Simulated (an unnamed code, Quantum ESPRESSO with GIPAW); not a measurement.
# 23Na assignment in Na3YCl6

The values are calculated: DFT, PBEsol, plane-wave PAW (pslibrary 1.0.0 recipes), scalar-relativistic, GIPAW shieldings (Quantum ESPRESSO with GIPAW, a patched development version). Shieldings are without the macroscopic shape term, which is common to all sites.

```cif
data_structure
_symmetry_space_group_name_H-M 'P 1'
_symmetry_Int_Tables_number 1
_cell_length_a 7.3977
_cell_length_b 7.3977
_cell_length_c 7.3977
_cell_angle_alpha 60.000
_cell_angle_beta 60.000
_cell_angle_gamma 60.000
_cell_volume 286.26
loop_
_atom_site_label
_atom_site_type_symbol
_atom_site_fract_x
_atom_site_fract_y
_atom_site_fract_z
_atom_site_occupancy
Y1 Y 0.00000 0.00000 0.00000 1
Cl2 Cl 0.75299 0.75299 0.24701 1
Cl3 Cl 0.75299 0.24701 0.75299 1
Cl4 Cl 0.24701 0.75299 0.24701 1
Cl5 Cl 0.24701 0.75299 0.75299 1
Cl6 Cl 0.24701 0.24701 0.75299 1
Cl7 Cl 0.75299 0.24701 0.24701 1
Na8 Na 0.50000 0.50000 0.50000 1
Na9 Na 0.25000 0.25000 0.25000 1
Na10 Na 0.75000 0.75000 0.75000 1
```

The cell is a computed entry of the Materials Project; it need not be the form that is stable at ambient conditions. The coordinates shown are those after relaxation (atoms and cell relaxed).

The Na sites:

```tsv
site	atom no.	atoms in cell	site symmetry	surroundings	bonds (Å)
Na(1)	8	1	m-3m	NaCl6	2.647
Na(2)	9	2	-43m	NaCl12	3.699
```

The lines to be assigned:

```tsv
line	σ_iso (ppm)	relative area	span (ppm)	skew
A	600.1	2	0.0	-
B	522.8	1	0.0	-
```

Simulated spectrum: 23Na fast MAS, 14.1 T (158.9 MHz), lines broadened by 1.1 ppm; the axis counts ppm from the isotropic position of the most shielded site, as −Δσ; rigid lattice, with dipolar and J couplings and satellite transitions left out.

offset (ppm), intensity and a bar:
```
     84.8       0.00 
     81.9       0.00 
     79.1       0.01 
     77.3       0.50 ###############
     76.2       0.05 ##
     73.5       0.00 
     70.7       0.00 
     67.8       0.00 
     65.2       0.00 
     62.3       0.00 
     59.5       0.00 
     56.8       0.00 
     53.9       0.00 
     51.1       0.00 
     48.2       0.00 
     45.6       0.00 
     42.7       0.00 
     39.8       0.00 
     37.2       0.00 
     34.3       0.00 
     31.5       0.00 
     28.8       0.00 
     26.0       0.00 
     23.1       0.00 
     20.2       0.00 
     17.6       0.00 
     14.7       0.00 
     11.9       0.00 
      9.2       0.00 
      6.4       0.00 
      3.5       0.01 
      0.9       0.21 ######
      0.0       1.00 ##############################
     -2.0       0.02 
     -4.9       0.00 
     -7.5       0.00
```

Most prominent maxima (ppm: height): 77.3: 0.50, 0.0: 1.00.

Q: Assign the lines to the sites.

By the calculation: A is Na(2) (NaCl12); B is Na(1) (NaCl6). The areas settle A and B, whose multiplicities are unique. Shielding rises with the number of neighbours over these sites, the usual order.

Measured cost of this study's runs, whether or not they are used above (PBEsol, Na3YCl6, 10 atoms, k-mesh 3×3×3, cutoff 75 Ry), all on 4 MPI ranks of AMD EPYC 9R45 (Zen 5), shared host:

| program | run | wall time |
| --- | --- | --- |
| Quantum ESPRESSO's pw.x | SCF | 41 s |
| Quantum ESPRESSO's gipaw.x | NMR shieldings | 6.8 min |

Each time is that of one step. Some steps read the files of earlier runs, which need not all be listed here.

[Banner, clock, file and message-heading lines were taken out of the pw.x and gipaw.x logs.]

[Logs are printed without paths, hosts, clocks, repeated set-up lines and the standing remarks that a program may print on its own settings, such as how far it seeks lower states.]

[Hosts, paths, dates, database ids (printed as entryN), source tags and the programs' standing remarks are cut or masked in the printed files.]

[This study's Quantum ESPRESSO runs used a patched development version (8.0dev).]
